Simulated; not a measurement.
# From LDA to G0W0: LiTaO3 (R3c), part 2 of 2

How far does one-shot GW move the LDA gap of LiTaO3 (R3c)?

LDA, then G0W0 on it, plane waves, PAW. Known limits of the many-body steps: finite bands, screening cutoff and k mesh; no spin-orbit coupling in G0W0.

So far. Step 2 (The LDA band structure): Over mesh and path the gap is 3.775 eV, from k = (-0.150, -0.150, -0.150) to k = Γ. The least direct gap found is 3.796 eV, at k = Γ. Step 3 (G0W0 on the 4×4×4 mesh): Over all 13 irreducible mesh points the G0W0 gap is 5.534 eV, direct, at k = Γ. The LDA gap of this run on the mesh is 3.795 eV. The two states that bound the G0W0 gap lie that far apart at the start, so the correction of the gap is 5.534 − 3.795 = +1.739 eV.

In doubt: masses and optical values from hybrid runs of this build are listed as unsure (in some of the runs), which bears on the screening that GW takes from such a start.

### 4. Spin-orbit coupling

This run has two-component orbitals with spin-orbit coupling.

This step: DFT, LDA with spin-orbit coupling, plane waves, PAW.

input.yaml reads:

```yaml
crystal:
  lattice:
    - [2.577, 1.4878316437, 4.5943333333]
    - [-2.577, 1.4878316437, 4.5943333333]
    - [0.0, -2.9756632874, 4.5943333333]
  atoms:
    - { symbol: Li, position: [0.2808, 0.2808, 0.2808] }
    - { symbol: Li, position: [0.7808, 0.7808, 0.7808] }
    - { symbol: Ta, position: [0.0009, 0.0009, 0.0009] }
    - { symbol: Ta, position: [0.5009, 0.5009, 0.5009] }
    - { symbol: O, position: [0.11927, 0.3637, 0.72643] }
    - { symbol: O, position: [0.72643, 0.11927, 0.3637] }
    - { symbol: O, position: [0.3637, 0.72643, 0.11927] }
    - { symbol: O, position: [0.22643, 0.8637, 0.61927] }
    - { symbol: O, position: [0.8637, 0.61927, 0.22643] }
    - { symbol: O, position: [0.61927, 0.22643, 0.8637] }
kpoints:
  mp_grid: { grid: [6, 6, 6] }
  band_path:
    path:
      - [0.0, 0.0, 0.0]
      - [-0.5, -0.5, -0.5]
      - [-0.5, -0.23658182, -0.76341818]
      - [-0.23658182, 0.23658182, -0.5]
      - [0.0, 0.0, -0.5]
      - [0.0, 0.36829091, -0.36829091]
      - [-0.36829091, 0.0, -0.63170909]
      - [-0.5, 0.0, -0.5]
      - [-0.15, -0.15, -0.15]
    npoints: 1
hamiltonian:
  xc: lda
scf:
  occupations: { method: fixed }
  n_extra_bands: 14
magnetization:
  noncollinear: true
  spin_orbit: true
output:
  eigenvalues: true
```

Command:

```
$ dft run input.yaml --threads 3 --pin off --max-ram 92160MiB --backend cuda --events-out ev --progress --plain --runs-dir out --devices 1 --max-vram 13GiB  # rebuilt from the run's record
```

Numbers of over 12 decimals in the logs are rounded to 6 here.

Output:

```text
[...]
GPUs: using 1 of 1 available (devices: 1).
[...]
non-collinear run that drives no moment, with spin-orbit: no starting moment large enough to seed its density (crystal.atoms[].spin), no starting occupations that ask for one, no magnetisation constraint and no magnetic field, so the semilocal B_xc is pinned to zero
[...]
GPU FFT provider: cuFFT
GPU libraries: cuBLAS 13.8.2, cuFFT 12.4.0, cuSOLVER 12.3.4
Crystal: 10 atoms, lattice volume = 105.692 Å³
Basis set: ecut = 420 eV, 2079 PW (Γ)
Bands: 82, of which v1, the nominal top of the filled ones, is band 68 counted from 1 (67 counted from 0)
Symmetry: 6 space group operations + 6 with time reversal
[...]
k-points: 32 of 216 (time reversal used)
Projection manifold: j_resolved (fully-relativistic pseudo-atomic orbitals)
[...]
GPU buffer pool allocated for 64000 grid points (all kernels)
[...]
SCF iter   1: F=—  HF=-23156.802948 eV  |F-HF|=—  |Δ(HF+E_count)|=         —  Δρ=6.04e-2  dr2=2.94e0  dr2_m=0.00e0 (ungated)  ethr=3.10e-3  |M|=0.00e0 ∫|m|=0.00e0 μB  |m|>n=0.0e0 m-floor=0.0e0 τ_xc=0.0e0  β_m=0.30  ⟨swp⟩=4.8  Hψ=10968  notcnv=0  defer=303
[...]
spin=Noncollinear: Resta preconditioning applied to the charge; magnetization (m_x, m_y, m_z) channels mix plain (no charge-response kernel on spin).
SCF iter   2: F=—  HF=-23156.374133 eV  |F-HF|=—  |Δ(HF+E_count)|=   4.29e-1  Δρ=4.11e-2  dr2=1.19e0  dr2_m=0.00e0 (ungated)  ethr=3.10e-3  |M|=0.00e0 ∫|m|=0.00e0 μB  |m|>n=0.0e0 m-floor=0.0e0 τ_xc=0.0e0  β_m=0.52  ⟨swp⟩=1.9  Hψ=3151  notcnv=0  defer=315
[...]
SCF iter   8: F=-23156.068082 eV  HF=-23156.068082 eV  |F-HF|=2.16e-9  |Δ(HF+E_count)|=   1.55e-7  Δρ=5.02e-6  dr2=3.02e-8  dr2_m=0.00e0 (ungated)  ethr=1.47e-10  |M|=0.00e0 ∫|m|=0.00e0 μB  |m|>n=0.0e0 m-floor=0.0e0 τ_xc=0.0e0  ⟨swp⟩=12.5  Hψ=10099  notcnv=0
SCF 1 converged in 8 iterations: F = -23156.068082 eV  dr2 = 3.02e-8
[...]
SCF converged after 8 iterations
Magnetization: |M| = 0.0000 μB,  M = (+0.0000, +0.0000, +0.0000) μB
Absolute magnetization: 0.0000 μB (∫|m|)
  site 0: m = (+0.0000, +0.0000, +0.0000) μB, |m| = 0.0000 μB  (R = 0.84 Å)
  site 1: m = (+0.0000, +0.0000, +0.0000) μB, |m| = 0.0000 μB  (R = 0.84 Å)
  site 2: m = (+0.0000, +0.0000, +0.0000) μB, |m| = 0.0000 μB  (R = 0.79 Å)
  site 3: m = (+0.0000, +0.0000, +0.0000) μB, |m| = 0.0000 μB  (R = 0.79 Å)
  site 4: m = (+0.0000, +0.0000, +0.0000) μB, |m| = 0.0000 μB  (R = 0.79 Å)
  site 5: m = (+0.0000, +0.0000, +0.0000) μB, |m| = 0.0000 μB  (R = 0.79 Å)
  site 6: m = (+0.0000, +0.0000, +0.0000) μB, |m| = 0.0000 μB  (R = 0.79 Å)
  site 7: m = (+0.0000, +0.0000, +0.0000) μB, |m| = 0.0000 μB  (R = 0.79 Å)
  site 8: m = (+0.0000, +0.0000, +0.0000) μB, |m| = 0.0000 μB  (R = 0.79 Å)
  site 9: m = (+0.0000, +0.0000, +0.0000) μB, |m| = 0.0000 μB  (R = 0.79 Å)
Free energy (F): -23156.068082 eV
[...]
Internal energy: -23156.068082 eV  (E = F + TS)
E sigma→0 (E₀):  -23156.068082 eV
Fermi energy:    7.335478 eV
[...]
--- Band table (eV; the first three rows and the last of 32) ---
  k-point 0: bands = [... 64 lower, 7.2783, 7.2783, 7.3105, 7.3105, 10.9925, 10.9925, 11.0976, 11.0976, ... 10 higher]
  k-point 1: bands = [... 64 lower, 7.1591, 7.1625, 7.2280, 7.2389, 11.0836, 11.1122, 11.2469, 11.3916, ... 10 higher]
  k-point 2: bands = [... 64 lower, 7.1034, 7.1062, 7.2022, 7.2239, 11.3606, 11.5262, 11.6699, 11.6972, ... 10 higher]
  k-point 31: bands = [... 64 lower, 7.0323, 7.0323, 7.0351, 7.0351, 12.3939, 12.3939, 12.3939, 12.3939, ... 10 higher]
```

Run time: 7 s. Hardware: 1 × NVIDIA H100 80GB HBM3 (shared by 6 runs) with 3 threads of AMD EPYC 7R13 (Zen 3), shared host; peak memory 0.97 GiB; 8.1 s of CPU time.

This step gave:

| Item | Value |
| --- | --- |
| gap | 3.657 eV |
| valence top at | k = (-0.150, -0.150, -0.150) |
| conduction bottom at | Γ |
| least direct gap | 3.682 eV |

Over mesh and listed points the gap is 3.657 eV, from k = (-0.150, -0.150, -0.150) to k = Γ. The least direct gap found is 3.682 eV, at k = Γ. LDA+SOC against LDA: 3.657 − 3.775 = −0.118 eV, with the same mesh, set of files (read in its fully relativistic form for the spin-orbit run) and cutoff, and both edges at the same k points. The spin-orbit run sees mesh and listed points alone, so its gap is an upper bound: the coupling can move an edge off these points, the more so as this crystal has no centre of inversion, and the change over the zone, its sign included where it is small, is not known.

### 5. Side by side

Each gap is the least one over the points named; times are wall times on shared hosts, not benchmarks. A G0W0 time includes the run's own self-consistent start. Runs with listed points see these and the mesh alone, so an edge that moves elsewhere is missed. Rows marked * are further runs, not shown as steps, whose inputs differ from the G0W0 step on the same start in the columns given; solver thresholds can differ too.

```csv
level,mesh,"files, cutoff","bands summed, screening",points,gap (eV),valence top,conduction bottom,least direct gap (eV),time
LDA,6×6×6,"soft_2 PAW, 420 eV",-,mesh and path,3.775,"(-0.150, -0.150, -0.150)",Γ,3.796,8.1 s
LDA+SOC,6×6×6,"soft_2 PAW, 420 eV",-,mesh and listed points,3.657,"(-0.150, -0.150, -0.150)",Γ,3.682,7 s
G0W0@LDA*,4×4×4,"soft_2 PAW, 420 eV","129, 54 eV",all 13 irreducible mesh points,5.583,Γ,Γ,5.583,20 s
G0W0@LDA*,4×4×4,"soft_2 PAW, 420 eV","303, 108 eV",all 13 irreducible mesh points,5.462,Γ,Γ,5.462,24 s
G0W0@LDA,4×4×4,"soft_2 PAW, 420 eV","613, 180 eV",all 13 irreducible mesh points,5.534,Γ,Γ,5.534,72 s
G0W0@LDA*,2×2×2,"soft_2 PAW, 420 eV","303, 108 eV",all 4 irreducible mesh points,5.425,Γ,Γ,5.425,5.9 s
G0W0@LDA*,4×4×4,"soft_2 PAW, 420 eV","613, 180 eV, plasmon pole",all 13 irreducible mesh points,5.521,Γ,Γ,5.521,71 s
```

### 6. Outcome

- LDA gap over mesh and path: 3.775 eV, from k = (-0.150, -0.150, -0.150) to k = Γ
- G0W0@LDA gap over all 13 irreducible mesh points: 5.534 eV, direct, at k = Γ
- LDA+SOC gap over mesh and listed points: 3.657 eV
- GW settings: 4×4×4 mesh, 579 empty bands, screening to 180 eV
- known limits: finite bands, screening cutoff and k mesh; no spin-orbit coupling in G0W0

In words: Over all 13 irreducible mesh points the G0W0 gap is 5.534 eV, direct, at k = Γ. The LDA gap of this run on the mesh is 3.795 eV. The two states that bound the G0W0 gap lie that far apart at the start, so the correction of the gap is 5.534 − 3.795 = +1.739 eV. The valence state moves by 6.675 − 7.294 = −0.619 eV and the conduction state by 12.209 − 11.090 = +1.119 eV, on the run's own scale; with 129 bands the edge states move by −0.109 and +1.678 eV, so the split between the edges depends on the bands and cutoff. Over mesh and path, LDA puts the valence top at k = (-0.150, -0.150, -0.150), where no G0W0 correction was computed. The G0W0 gap over the whole zone is therefore not known from this run; at its settings it can only be equal to or under the 5.534 eV found, and no correction is carried over from another point. For the start itself the gap is 3.775 eV over mesh and path and 3.795 eV on the mesh of the G0W0 run, in runs that differ in mesh (6×6×6 and 4×4×4). From 129 bands and 54 eV to 613 bands and 180 eV the gap moves by 5.534 − 5.583 = −0.049 eV (rung by rung 5.583, 5.462, 5.534 eV); bands and screening cutoff rise together, so their parts are not told apart. The gap turns back along the series (5.583, 5.462, 5.534 eV), so no line is drawn and the limit is not known. With the 2×2×2 mesh in place of the 4×4×4 mesh and all else as in the G0W0@LDA row with 303 bands, the gap differs by 5.425 − 5.462 = −0.037 eV, and that of the start by 3.766 − 3.795 = −0.029 eV. With the plasmon pole model in place of the contour deformation model and all else as in the G0W0@LDA row with 613 bands, the gap differs by 5.521 − 5.534 = −0.013 eV. G0W0 on other starts in this series, not shown as steps and not all at these settings: 6.055 eV on HSE06 (4×4×4, soft_2 PAW, 613 bands, 180 eV) and 6.285 eV on PBE0 (4×4×4, soft_2 PAW, 613 bands, 180 eV). LDA+SOC against LDA: 3.657 − 3.775 = −0.118 eV, with the same mesh, set of files (read in its fully relativistic form for the spin-orbit run) and cutoff, and both edges at the same k points. The spin-orbit run sees mesh and listed points alone, so its gap is an upper bound: the coupling can move an edge off these points, the more so as this crystal has no centre of inversion, and the change over the zone, its sign included where it is small, is not known. What spin-orbit coupling does to the G0W0 levels was not computed, so no sum with the G0W0 gap is formed. The G0W0 runs are scalar-relativistic. G0W0@LDA runs of this series with other atomic data on the same mesh, not shown as steps, give 5.600 eV (hard PAW, 930 eV, 907 bands, screening to 234 eV); where bands and cutoffs differ too, the part of the files is not isolated.

[Paths, hosts, dates, memory and timing lines, banners, echoed tables and standing remarks are left out of the program output.]

[Logs are printed without paths, hosts, clocks, repeated set-up lines and the standing remarks that a program may print on its own settings, such as how far it seeks lower states.]

[Runs of the session that timed out or met a known fault of the program may be left out.]

[Cells called generated may have been cut or substituted from an entry of the Crystallography Open Database or the Materials Project.]

[Hosts, paths, dates, database ids (printed as entryN), source tags and the programs' standing remarks are cut or masked in the printed files.]

[Where an RPA ε∞ is given, it is that of the G0W0 mesh and is not shown converged in it. Names of k-points follow the symmetry that the program found, which can be lower than the space group named. Band edges on a path are those of the sampled points; other points can move an edge, and change direct to indirect where valleys lie close.]

[Hybrid gaps are those of their k-mesh and are not shown converged in it.]
